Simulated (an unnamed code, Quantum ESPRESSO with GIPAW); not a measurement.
# From a shielding tensor to span, skew and asymmetry: 7Li in Li2O

A GIPAW calculation (PBE, plane-wave PAW, Quantum ESPRESSO with GIPAW in a patched development version; no macroscopic shape term) gives this shielding tensor, in ppm and Cartesian axes, for one Li site of Li2O (atom 2; LiO4; site symmetry 3m):

```
     78.409        0.000        0.000
      0.000       78.409        0.000
      0.000        0.000       81.924
```

The cell is the R-3m form of a database entry, atoms relaxed, static and at 0 K.

Shifts follow from reference lines fitted to measured solids with this functional and these files. 7Li: δ = (88.36 − σ), zero at aqueous Li+, fitted to 4 measured values, from Li2S, LiBr, LiCl and LiF, with a scatter of 1.00 ppm r.m.s. (this compound left out), with σ taken with the shape term of a sphere (5.5 ppm here). Kinds of site that fitted badly were split off after the misses were seen, so the scatter is that of the points kept.

**Task.** Find the isotropic shielding, the principal values, span and skew, and the reduced anisotropy and asymmetry, and turn them into shifts.

1. The isotropic value is a third of the trace: (78.409 + 78.409 + 81.924) / 3 = 79.58 ppm.

2. Line positions depend to first order on the symmetric part alone, (σ + σᵀ)/2, which here differs from the tensor by rounding at most. Less the isotropic value it is

```
     -1.172        0.000        0.000
      0.000       -1.172        0.000
      0.000        0.000        2.343
```

3. For this traceless matrix D, let p = tr(D²)/6 = 1.373 and q = det(D)/2 = 1.608. With φ = arccos(q / p^(3/2)) / 3 = 0.00°, the eigenvalues are 2√p cos(φ + 120°·m): 2.34, -1.17 and -1.17. So σ11 = 78.41, σ22 = 78.41 and σ33 = 81.92 ppm.

4. Span Ω = σ33 − σ11 = 3.52 ppm. Skew κ = 3(σ_iso − σ22)/Ω = 1.00.

5. In the Haeberlen order, zz is the value farthest from σ_iso (81.92), yy the nearest (78.41). The reduced anisotropy is σ_zz − σ_iso = 2.34 ppm and η = (σ_yy − σ_xx)/(σ_zz − σ_iso) = 0.00. η = 0 and κ = ±1 follow from the axis through the site.

6. On the shift scale δ = (88.36 − σ − 5.52): δ_iso = 3.27 ppm, δ11 = 4.44, δ22 = 4.44, δ33 = 0.92 ppm. From the shielding alone, a static powder pattern of a rigid site has its edges at δ11 and δ33 and its peak at δ22; the quadrupolar coupling of this nucleus reshapes it and can swamp it. The line's scatter, 1.00 ppm, is the least error to expect on δ_iso. The sphere's term is a rough estimate taken as isotropic; its anisotropy can move the principal values by a few ppm, most in hexagonal and trigonal cells, where this build's susceptibility is unreliable.

Measured cost of this study's runs, whether or not they are used above (PBE, Li2O, 3 atoms, k-mesh 6×6×6, cutoff 55 Ry), all on 2 MPI ranks of Arm Neoverse V2, shared host:

| program | run | wall time |
| --- | --- | --- |
| Quantum ESPRESSO's pw.x | SCF | 10 s |
| Quantum ESPRESSO's gipaw.x | NMR shieldings | 46 s |

Each time is that of one step. Some steps read the files of earlier runs, which need not all be listed here.

[Banner, clock, file and message-heading lines were taken out of the pw.x and gipaw.x logs.]

[Logs are printed without paths, hosts, clocks, repeated set-up lines and the standing remarks that a program may print on its own settings, such as how far it seeks lower states.]

[Hosts, paths, dates, database ids (printed as entryN), source tags and the programs' standing remarks are cut or masked in the printed files.]

[This study's Quantum ESPRESSO runs used a patched development version (8.0dev).]
